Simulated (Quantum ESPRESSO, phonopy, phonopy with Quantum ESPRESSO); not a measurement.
# CaSe (Fm-3m): a volume series of phonon spectra, part 8 of 8

Which modes of CaSe drive its thermal expansion?

Measurements to reproduce:
- heat capacity C_P per formula unit 48.1 J/mol/K near room temperature (given in “High-Throughput Prediction of Finite-Temperature Properties using the Quasi-Harmonic Approximation”, 2016, arXiv:1603.06924)

Quantum ESPRESSO 7.5; DFT LDA, scalar-relativistic, plane waves, GBRV ultrasoft pseudopotentials.

So far. Step 21 (Self-consistent run, V/V0 0.97): The run ends at a pressure of 1.86 GPa. Step 22 (Born charges and dielectric tensor): The Born charges sum to zero within 0.0088 e; the rest is removed before use. Acoustic frequencies in this log differ from zero by the error of the sum rule, which ph.x does not impose.

The database entry behind the starting cell differs from later determinations by our own check (0.1 to 0.3 % short, probably kX units), so it need not match the best structure at ambient conditions.

## 23. Forces on a displaced cell

One atom (for the harmonic constants) or a pair of atoms (for the cubic ones) is moved by a few hundredths of an ångström; the forces on all atoms give a column of force constants. The threshold is tight because the forces are small.

System of this step: CaSe. It takes space group Imm2 (No. 44, orthorhombic). The conventional cell has a = 8.107 Å, b = 11.466 Å, c = 8.107 Å, α = 90.00°, β = 90.00°, γ = 90.00°. Nearest to Ca lie 6 Se at 2.85 to 2.88 Å. Ca has 6 Se at 2.87 Å nearest. Nearest to Ca lie 6 Se at 2.87 Å. Nearest to Se lie 6 Ca at 2.87 Å. Farther neighbours and most contacts between anions are not listed.

Contents of disp-00001.in:

```
 &control
    calculation='scf',
    prefix='x',
    outdir='./tmp',
    pseudo_dir='./pseudo',
    tprnfor=.true.,
    disk_io='none',
 /
 &system
    ibrav=0,
    nat=16,
    ntyp=2,
    ecutwfc=40.0,
    ecutrho=240.0,
    occupations='fixed',
    nbnd=66,
 /
 &electrons
    conv_thr=1.0d-11,
    mixing_beta=0.7,
    electron_maxstep=100,
 /
ATOMIC_SPECIES
 Ca     40.0780  Ca.upf
 Se     78.9710  Se.upf
CELL_PARAMETERS angstrom
     0.000000000    5.732790858    5.732790858
     5.732790858    0.000000000    5.732790858
     5.732790858    5.732790858    0.000000000
ATOMIC_POSITIONS crystal
 Ca     0.002466885   0.000000000   0.000000000
 Ca     0.500000000   0.000000000   0.000000000
 Ca     0.000000000   0.500000000   0.000000000
 Ca     0.500000000   0.500000000   0.000000000
 Ca     0.000000000   0.000000000   0.500000000
 Ca     0.500000000   0.000000000   0.500000000
 Ca     0.000000000   0.500000000   0.500000000
 Ca     0.500000000   0.500000000   0.500000000
 Se     0.250000000   0.250000000   0.250000000
 Se     0.750000000   0.250000000   0.250000000
 Se     0.250000000   0.750000000   0.250000000
 Se     0.750000000   0.750000000   0.250000000
 Se     0.250000000   0.250000000   0.750000000
 Se     0.750000000   0.250000000   0.750000000
 Se     0.250000000   0.750000000   0.750000000
 Se     0.750000000   0.750000000   0.750000000
K_POINTS automatic
 3 3 3 0 0 0
```

Command:

```
> OMP_NUM_THREADS=1 mpirun -n 2 pw.x -nk 2 -in disp-00001.in > disp-00001.out
```

Output:

```text
[banner, memory and clock lines left out]
Program PWSCF v.7.5

     Message from routine setup:
     using ibrav=0 with symmetry is DISCOURAGED, use correct ibrav instead

     G-vector sticks info

     bravais-lattice index     =            0
     lattice parameter (alat)  =      15.3207  a.u.
     unit-cell volume          =    2542.8743 (a.u.)^3
     number of atoms/cell      =           16
     number of atomic types    =            2
     number of electrons       =       128.00
[...]
atom    1 type  1   force =     0.00000000   -0.00319341   -0.00319341
     atom    2 type  1   force =     0.00000000    0.00072870    0.00072870
     atom    3 type  1   force =     0.00058373   -0.00001925    0.00014461
[...]
atom   15 type  2   force =     0.00000960    0.00005927    0.00005927
     atom   16 type  2   force =     0.00000019    0.00001003    0.00001003

     Total force =     0.005251     Total SCF correction =     0.000007
     Message from routine punch:
     Nothing written, as per user request (disk_io='none')
[key lines of the parts left out:]
!    total energy              =    -947.24515024 Ry
convergence has been achieved in  12 iterations
```

It took 2.7 min on 2 MPI ranks of Arm Neoverse V1, shared host.

## 24. Phonons, V/V0 0.97

This step: DFT LDA, scalar-relativistic, plane waves, GBRV ultrasoft pseudopotentials (phonopy with Quantum ESPRESSO 4.10.0 / 7.5).

It took 3.1 min on 4 threads.

No mode is imaginary beyond numerical noise along the path. The highest zone-centre mode (no LO–TO term) moved by +6.3 % for a volume change of -3.0 %.

The time given is that of the 2 pw.x runs on displaced cells behind this step.

## 25. Self-consistent run, V/V0 1.05

A tight ground state at this cell gives the energy of this member; its pressure is the stress at this cutoff, which can carry an offset from the finite basis.

This step: DFT LDA, scalar-relativistic, plane waves, GBRV ultrasoft pseudopotentials (Quantum ESPRESSO 7.5).

System of this step: CaSe. Symmetry: Fm-3m, No. 225, cubic system. Conventional cell: a = 5.886 Å, b = 5.886 Å, c = 5.886 Å, α = 90.00°, β = 90.00°, γ = 90.00°. Ca has 6 Se at 2.94 Å nearest. Nearest to Se lie 6 Ca at 2.94 Å. Farther neighbours and most contacts between anions are not listed.

Contents of scf.in:

```
 &control
    calculation='scf',
    prefix='x',
    outdir='./tmp',
    pseudo_dir='./pseudo',
    tprnfor=.true.,
    tstress=.true.,
 /
 &system
    ibrav=0,
    nat=2,
    ntyp=2,
    ecutwfc=40.0,
    ecutrho=240.0,
    occupations='fixed',
    nbnd=10,
 /
 &electrons
    conv_thr=1.0d-12,
    mixing_beta=0.7,
    electron_maxstep=100,
 /
ATOMIC_SPECIES
 Ca     40.0780  Ca.upf
 Se     78.9710  Se.upf
CELL_PARAMETERS angstrom
     0.000000000    2.943124433    2.943124433
     2.943124433    0.000000000    2.943124433
     2.943124433    2.943124433    0.000000000
ATOMIC_POSITIONS crystal
 Ca     0.000000000   0.000000000   0.000000000
 Se     0.500000000   0.500000000   0.500000000
K_POINTS automatic
 8 8 8 0 0 0
```

Command:

```
> OMP_NUM_THREADS=1 mpirun -n 4 pw.x -nk 4 -in scf.in > scf.out
```

Output:

```text
[banner, memory and clock lines left out]
Program PWSCF v.7.5

     Message from routine setup:
     using ibrav=0 with symmetry is DISCOURAGED, use correct ibrav instead

     G-vector sticks info

     bravais-lattice index     =            0
     lattice parameter (alat)  =       7.8654  a.u.
     unit-cell volume          =     344.0745 (a.u.)^3
     number of atoms/cell      =            2
     number of atomic types    =            2
     number of electrons       =        16.00
[...]
atom    2 type  2   force =     0.00000000   -0.00000000    0.00000000

     Total force =     0.000000     Total SCF correction =     0.000000

     Computing stress (Cartesian axis) and pressure

          total   stress  (Ry/bohr**3)                   (kbar)     P=      -25.38
  -0.00017255  -0.00000000   0.00000000          -25.38       -0.00        0.00
  -0.00000000  -0.00017255   0.00000000           -0.00      -25.38        0.00
   0.00000000   0.00000000  -0.00017255            0.00        0.00      -25.38

     XML data file, charge density, pseudopotentials, collected wavefunctions
[key lines of the parts left out:]
!    total energy              =    -118.40496143 Ry
convergence has been achieved in  12 iterations
```

It took 4.5 s on 4 MPI ranks.

The run ends at a pressure of -2.54 GPa.

## 26. Zone-centre response

In a polar crystal the Born charges and ε∞ give the long-range dipole term that a finite supercell misses. They are those of this k-mesh and were not tested on a denser one; where the gap is small they converge slowly, and the LO modes with them.

Contents of ph.in:

```
phonons
 &inputph
    prefix='x',
    outdir='./tmp',
    fildyn='x.dyn',
    tr2_ph=1.0d-18,
    epsil=.true.,
 /
0.000000000 0.000000000 0.000000000
```

scf.in is that of step 25.

Command:

```
> OMP_NUM_THREADS=1 mpirun -n 4 ph.x -nk 4 -in ph.in > ph.out
```

Output:

```text
[banner, memory and clock lines left out]
Program PHONON v.7.5

     ./tmp/x.save/

     IMPORTANT: XC functional enforced from input :
     Exchange-correlation= PZ
                           (   1   1   0   0   0   0   0)
     Any further DFT definition will be discarded
     Please, verify this is what you really want

     G-vector sticks info

     Reading collected, re-writing distributed wavefunctions in ./tmp/

     Number and degeneracy of irreps per q-point
       N         xq(1)         xq(2)         xq(3)   N irreps
[...]
freq (    1) =      -0.263433 [THz] =      -8.787164 [cm-1]
     freq (    2) =      -0.263433 [THz] =      -8.787164 [cm-1]
     freq (    3) =      -0.263433 [THz] =      -8.787164 [cm-1]
     freq (    4) =       5.156844 [THz] =     172.013789 [cm-1]
     freq (    5) =       5.156844 [THz] =     172.013789 [cm-1]
     freq (    6) =       5.156844 [THz] =     172.013789 [cm-1]
 **************************************************************************

     Mode symmetry, O_h (m-3m)  point group:

     freq (   1-   3) =         -8.8  [cm-1]   --> T_1u G_15  G_4- I
     freq (   4-   6) =        172.0  [cm-1]   --> T_1u G_15  G_4- I
```

It took 58 s on 4 MPI ranks; 3.9 min of CPU time.

The Born charges sum to zero within 0.0071 e; the rest is removed before use. Acoustic frequencies in this log differ from zero by the error of the sum rule, which ph.x does not impose.

## 27. Forces on a displaced cell

One atom (for the harmonic constants) or a pair of atoms (for the cubic ones) is moved by a few hundredths of an ångström; the forces on all atoms give a column of force constants. The threshold is tight because the forces are small.

System of this step: CaSe. It takes space group Imm2 (No. 44, orthorhombic). Conventional cell: a = 8.324 Å, b = 11.772 Å, c = 8.324 Å, α = 90.00°, β = 90.00°, γ = 90.00°. Nearest to Ca lie 6 Se at 2.93 to 2.96 Å. Ca has 6 Se at 2.94 Å nearest. Nearest to Ca lie 6 Se at 2.94 Å. Nearest to Se lie 6 Ca at 2.94 Å. Farther neighbours and most contacts between anions are not listed.

Changes to disp-00001.in since step 23:

```diff
@@ -26,7 +26,7 @@
 CELL_PARAMETERS angstrom
-     0.000000000    5.732790858    5.732790858
-     5.732790858    0.000000000    5.732790858
-     5.732790858    5.732790858    0.000000000
+     0.000000000    5.886248867    5.886248867
+     5.886248867    0.000000000    5.886248867
+     5.886248867    5.886248867    0.000000000
 ATOMIC_POSITIONS crystal
- Ca     0.002466885   0.000000000   0.000000000
+ Ca     0.002402572   0.000000000   0.000000000
  Ca     0.500000000   0.000000000   0.000000000
```

Command:

```
> OMP_NUM_THREADS=1 mpirun -n 2 pw.x -nk 2 -in disp-00001.in > disp-00001.out
```

Output:

```text
[banner, memory and clock lines left out]
Program PWSCF v.7.5

     Message from routine setup:
     using ibrav=0 with symmetry is DISCOURAGED, use correct ibrav instead

     G-vector sticks info

     bravais-lattice index     =            0
     lattice parameter (alat)  =      15.7309  a.u.
     unit-cell volume          =    2752.5959 (a.u.)^3
     number of atoms/cell      =           16
     number of atomic types    =            2
     number of electrons       =       128.00
[...]
atom    1 type  1   force =     0.00000000   -0.00242600   -0.00242600
     atom    2 type  1   force =     0.00000000    0.00065487    0.00065487
     atom    3 type  1   force =     0.00054331   -0.00001523    0.00011157
[...]
atom   15 type  2   force =     0.00000447    0.00008386    0.00008386
     atom   16 type  2   force =     0.00000002    0.00000433    0.00000433

     Total force =     0.004025     Total SCF correction =     0.000006
     Message from routine punch:
     Nothing written, as per user request (disk_io='none')
[key lines of the parts left out:]
!    total energy              =    -947.23899540 Ry
convergence has been achieved in  12 iterations
```

Run time: 3 min. Hardware: 2 MPI ranks.

## 28. Phonons, V/V0 1.05

This step: DFT LDA, scalar-relativistic, plane waves, GBRV ultrasoft pseudopotentials (phonopy with Quantum ESPRESSO 4.10.0 / 7.5).

Elapsed: 3 min, on 4 threads.

Phonopy, LO-TO term from ph.x's tensors. Phonon branches along the path, in cm⁻¹:

| point | branch 1 | branch 2 | branch 3 | branch 4 | branch 5 | branch 6 |
| --- | --- | --- | --- | --- | --- | --- |
| Γ | 0 | 0 | 0 | 172 | 172 | 253 |
| halfway | 68 | 68 | 126 | 180 | 180 | 211 |
| X | 83 | 83 | 122 | 176 | 176 | 186 |
| halfway | 86 | 96 | 120 | 173 | 181 | 188 |
| U | 94 | 115 | 120 | 164 | 190 | 191 |
| jump to K | 94 | 115 | 120 | 164 | 190 | 191 |
| halfway | 78 | 97 | 122 | 145 | 185 | 237 |
| Γ | 0 | 0 | 0 | 172 | 172 | 253 |
| halfway | 77 | 77 | 108 | 163 | 163 | 251 |
| L | 116 | 116 | 147 | 147 | 153 | 249 |
| halfway | 108 | 110 | 136 | 156 | 172 | 222 |
| W | 107 | 107 | 122 | 168 | 187 | 187 |
| halfway | 92 | 102 | 118 | 173 | 181 | 188 |
| X | 83 | 83 | 122 | 176 | 176 | 186 |

The phonon branches as a text plot (rows in cm⁻¹):

```
    248 |**                      *******************
    237 |  **                   *                   **
    227 |    *                **                      *
    216 |     **            **
    206 |                  *                           *
    195 |       **        ****                          **
    185 |     *************   *****                     *********
    174 |*****    *******          ********           **    *****
    164 |                **        **      ****     ** *****
    153 |                  *     **            ********
    142 |       ***         *****              * *****
    132 |          **      *  **             **       **
    121 |     **     ******     *                *      **** ****
    111 |                *******            *   * ***********
    100 |    *         **  ***  ***            *           ****
     90 |             *****   **           * **              ****
     79 |       *******         ***         *                   *
     69 |  ** **                   **
     58 |    *                   **      ***
     47 |                          **
     37 | ***                        *   **
     26 | *                          *  *
     16 |                               *
      5 |*                            **
         Γ           X  U|K            Γ         L        W     X
```

No mode is imaginary beyond numerical noise along the path. The highest zone-centre mode (no LO–TO term) moved by -10.1 % for a volume change of +5.0 %.

The time given is that of the 2 pw.x runs on displaced cells behind this step.

## 29. How the modes move with volume

This step: DFT LDA, scalar-relativistic, plane waves, GBRV ultrasoft pseudopotentials (phonopy 4.10.0).

This step gave:

```
share of modes with a negative Grüneisen parameter : 0.002
```

Mean Grüneisen, by row:

| T (K) | heat-capacity-weighted mean | root mean square |
| --- | --- | --- |
| 50 | 1.149 | 1.333 |
| 100 | 1.36 | 1.517 |
| 200 | 1.426 | 1.57 |
| 300 | 1.439 | 1.579 |
| 500 | 1.445 | 1.584 |
| 800 | 1.447 | 1.585 |

Table of mean mode Grueneisen parameter by wavenumber:

| wavenumber (cm⁻¹) | mean mode Grueneisen parameter |
| --- | --- |
| 4 | - |
| 13 | - |
| 31 | 1.66 |
| 40 | 0.658 |
| 58 | 0.644 |
| 67 | 0.671 |
| 76 | 0.918 |
| 94 | 0.743 |
| 102 | 0.857 |
| 111 | 1.01 |
| 129 | 1.19 |
| 138 | 1.21 |
| 156 | 1.62 |
| 165 | 2.13 |
| 174 | 2.14 |
| 192 | 2.1 |
| 201 | 2.1 |
| 210 | 2.07 |
| 227 | 1.49 |
| 236 | 1.3 |
| 254 | 1.14 |
| 263 | 1.11 |

Volume series, by row:

| V/V0 | V (Å³/atom) | pressure (GPa) | E - E0 (meV/atom) | gap (eV) | zero-point energy (meV/atom) | lowest on the path (cm⁻¹) | highest at Gamma without the LO-TO term (cm⁻¹) |
| --- | --- | --- | --- | --- | --- | --- | --- |
| 0.97 | 23.55 | 1.86 | 4.277 | 1.616 | 30.68 | 0 | 203.6 |
| 0.985 | 23.92 | 0.892 | 1.088 | 1.662 | 29.98 | 0 | 197.5 |
| 1 | 24.28 | -0.005 | 0 | 1.706 | 29.28 | 0 | 191.4 |
| 1.015 | 24.64 | -0.834 | 0.834 | 1.747 | 28.6 | 0 | 185.5 |
| 1.03 | 25.01 | -1.602 | 3.545 | 1.787 | 27.93 | 0 | 179.7 |
| 1.05 | 25.49 | -2.538 | 9.728 | 1.836 | 27.07 | 0 | 172 |

Table of optical frequency at Gamma without the LO-TO term, mode 4 by V/V0:

| V/V0 | optical frequency at Gamma without the LO-TO term, mode 4 (cm⁻¹) |
| --- | --- |
| 0.9700 | 204 |
| 0.9850 | 197 |
| 1.0000 | 191 |
| 1.0150 | 186 |
| 1.0300 | 180 |
| 1.0500 | 172 |

Grüneisen at points, by row:

| point | branch | frequency (cm⁻¹) | mode Grüneisen parameter |
| --- | --- | --- | --- |
| Γ | 4 | 191.4 | 2.08 |
| Γ | 6 | 267.4 | 1.11 |
| X | 1 | 83.3 | -0.01 |
| X | 3 | 122.7 | -0.01 |
| X | 4 | 197.9 | 2.22 |
| X | 6 | 210.2 | 2.32 |
| U | 1 | 98.6 | 1.01 |
| U | 2 | 115.3 | 0.05 |
| U | 3 | 125.6 | 0.86 |
| U | 4 | 184.6 | 2.25 |
| U | 5 | 209.6 | 1.81 |
| U | 6 | 211.9 | 2.19 |
| K | 1 | 98.6 | 1.01 |
| K | 2 | 115.3 | 0.05 |
| K | 3 | 125.6 | 0.86 |
| K | 4 | 184.6 | 2.25 |
| K | 5 | 209.6 | 1.81 |
| K | 6 | 211.9 | 2.19 |
| L | 1 | 127.3 | 1.8 |
| L | 3 | 161.9 | 1.19 |
| L | 4 | 163.5 | 2.07 |
| L | 6 | 262.2 | 1.08 |
| W | 1 | 107.3 | 0.05 |
| W | 3 | 131.9 | 1.59 |
| W | 4 | 183.9 | 1.79 |
| W | 5 | 209.2 | 2.17 |

## 30. Free-energy fit

Numbers from this step:

| Quantity | Value |
| --- | --- |
| volume expansion coefficient at 300 K | 43.52 1e-6/K |
| isothermal bulk modulus at 300 K | 53.99 GPa |
| C_P at 300 K | 24.21 J/mol-atom/K |
| Grüneisen parameter at 300 K | 1.469 |

Table of energy (each curve on its own zero) by volume; values in meV/atom:

| volume (Å³/atom) | static | F at 0 K | F at 300 K | F at 900 K |
| --- | --- | --- | --- | --- |
| 23.551 | 4.28 | 6.04 | 8.83 | 17.2 |
| 23.915 | 1.09 | 2.14 | 3.87 | 9.04 |
| 24.279 | 0 | 0.36 | 1 | 2.88 |
| 24.643 | 0.83 | 0.51 | 0.05 | -1.38 |
| 25.008 | 3.55 | 2.56 | 0.97 | -3.8 |
| 25.493 | 9.73 | 7.87 | 4.75 | -4.52 |

Phonopy-qha, vinet fit of F(V) at each temperature; no electronic free energy. Qha vinet, by row:

| T (K) | fitted volume (Å³/atom) | alpha_V (1e-6/K) | B_T (GPa) | C_P (J/mol-atom/K) | Grueneisen |
| --- | --- | --- | --- | --- | --- |
| 100 | 24.45 | 27.3 | 56.02 | 16.61 | 1.356 |
| 150 | 24.49 | 35.68 | 55.54 | 20.75 | 1.421 |
| 200 | 24.54 | 39.7 | 55.03 | 22.61 | 1.446 |
| 250 | 24.59 | 41.99 | 54.52 | 23.61 | 1.46 |
| 300 | 24.64 | 43.52 | 53.99 | 24.21 | 1.469 |
| 350 | 24.7 | 44.67 | 53.46 | 24.63 | 1.477 |
| 400 | 24.75 | 45.62 | 52.93 | 24.93 | 1.483 |
| 450 | 24.81 | 46.45 | 52.39 | 25.18 | 1.49 |
| 500 | 24.87 | 47.21 | 51.85 | 25.39 | 1.496 |
| 550 | 24.93 | 47.94 | 51.31 | 25.57 | 1.502 |
| 600 | 24.99 | 48.65 | 50.76 | 25.74 | 1.508 |
| 650 | 25.05 | 49.34 | 50.21 | 25.89 | 1.514 |
| 700 | 25.11 | 50.04 | 49.65 | 26.05 | 1.52 |
| 750 | 25.17 | 50.74 | 49.09 | 26.2 | 1.526 |

The volume expansion coefficient, phonopy-qha, Vinet by temperature:

temperature (K), volume expansion coefficient, phonopy-qha, Vinet (1e-6/K) and a bar from the least value:
```
       75       19.9 
      100       27.3 #######
      125       32.3 ############
      150       35.7 ###############
      175       38.0 #################
      200       39.7 ###################
      225       41.0 ####################
      250       42.0 #####################
      275       42.8 ######################
      300       43.5 #######################
      325       44.1 #######################
      350       44.7 ########################
      375       45.2 ########################
      400       45.6 #########################
      425       46.0 #########################
      450       46.5 ##########################
      475       46.8 ##########################
      500       47.2 ##########################
      525       47.6 ###########################
      550       47.9 ###########################
      575       48.3 ###########################
      600       48.6 ############################
      625       49.0 ############################
      650       49.3 ############################
      675       49.7 #############################
      700       50.0 #############################
      725       50.4 #############################
      750       50.7 ##############################
      775       51.1 ##############################
```

The fit gives a volume expansion of 43.5 × 10⁻⁶/K at 300 K.

## 31. Summary of results

```
volume expansion coefficient at 300 K  : 43.52 1e-6/K
isothermal bulk modulus at 300 K       : 53.99 GPa
C_P at 300 K                           : 24.21 J/mol-atom/K
Grüneisen parameter at 300 K           : 1.469
mean mode Grüneisen parameter at 300 K : 1.44
```

Near room temperature CaSe expands by 43.5 × 10⁻⁶/K in volume by LDA, with C_P = 24.2 J/(mol K) per mole of atoms and B_T = 54.0 GPa. The q-mesh is coarse, and the expansion can converge slowly with it. The table stops at 775 K because beyond it the fitted volume comes within 1 % of the largest computed cell, where the fit loses its support. C_P at room temperature is 97 % of the classical 3R an atom. A measured heat capacity per formula unit near room temperature is 48.1 J/mol/K (arXiv:1603.06924); the calculated 48.4 J/mol/K differs by +1 %. The heat-capacity-weighted Grüneisen parameter goes from 1.15 at 50 K to 1.45 at 800 K. Weighting γ by the density of states and each mode's heat capacity at 300 K, modes below 90 cm⁻¹ give about 5 % of the sum of γC that drives the expansion, those up to 180 cm⁻¹ 47 % and the rest 48 %. Among the labelled points γ is largest for branch 6 at X (210 cm⁻¹, 2.3) and most negative for branch 1 at X (83.3 cm⁻¹, -0.01). The supercell is small: only its own wavevectors are exact, and branches between them are interpolated and can be misplaced.

[Logs are printed without paths, hosts, clocks, repeated set-up lines and the standing remarks that a program may print on its own settings, such as how far it seeks lower states.]

[Hosts, paths, dates, database ids (printed as entryN), source tags and the programs' standing remarks are cut or masked in the printed files.]

[A step with changed settings may run another functional than the one named; its input shows which.]

[Of the runs on displaced cells, only some may be shown.]
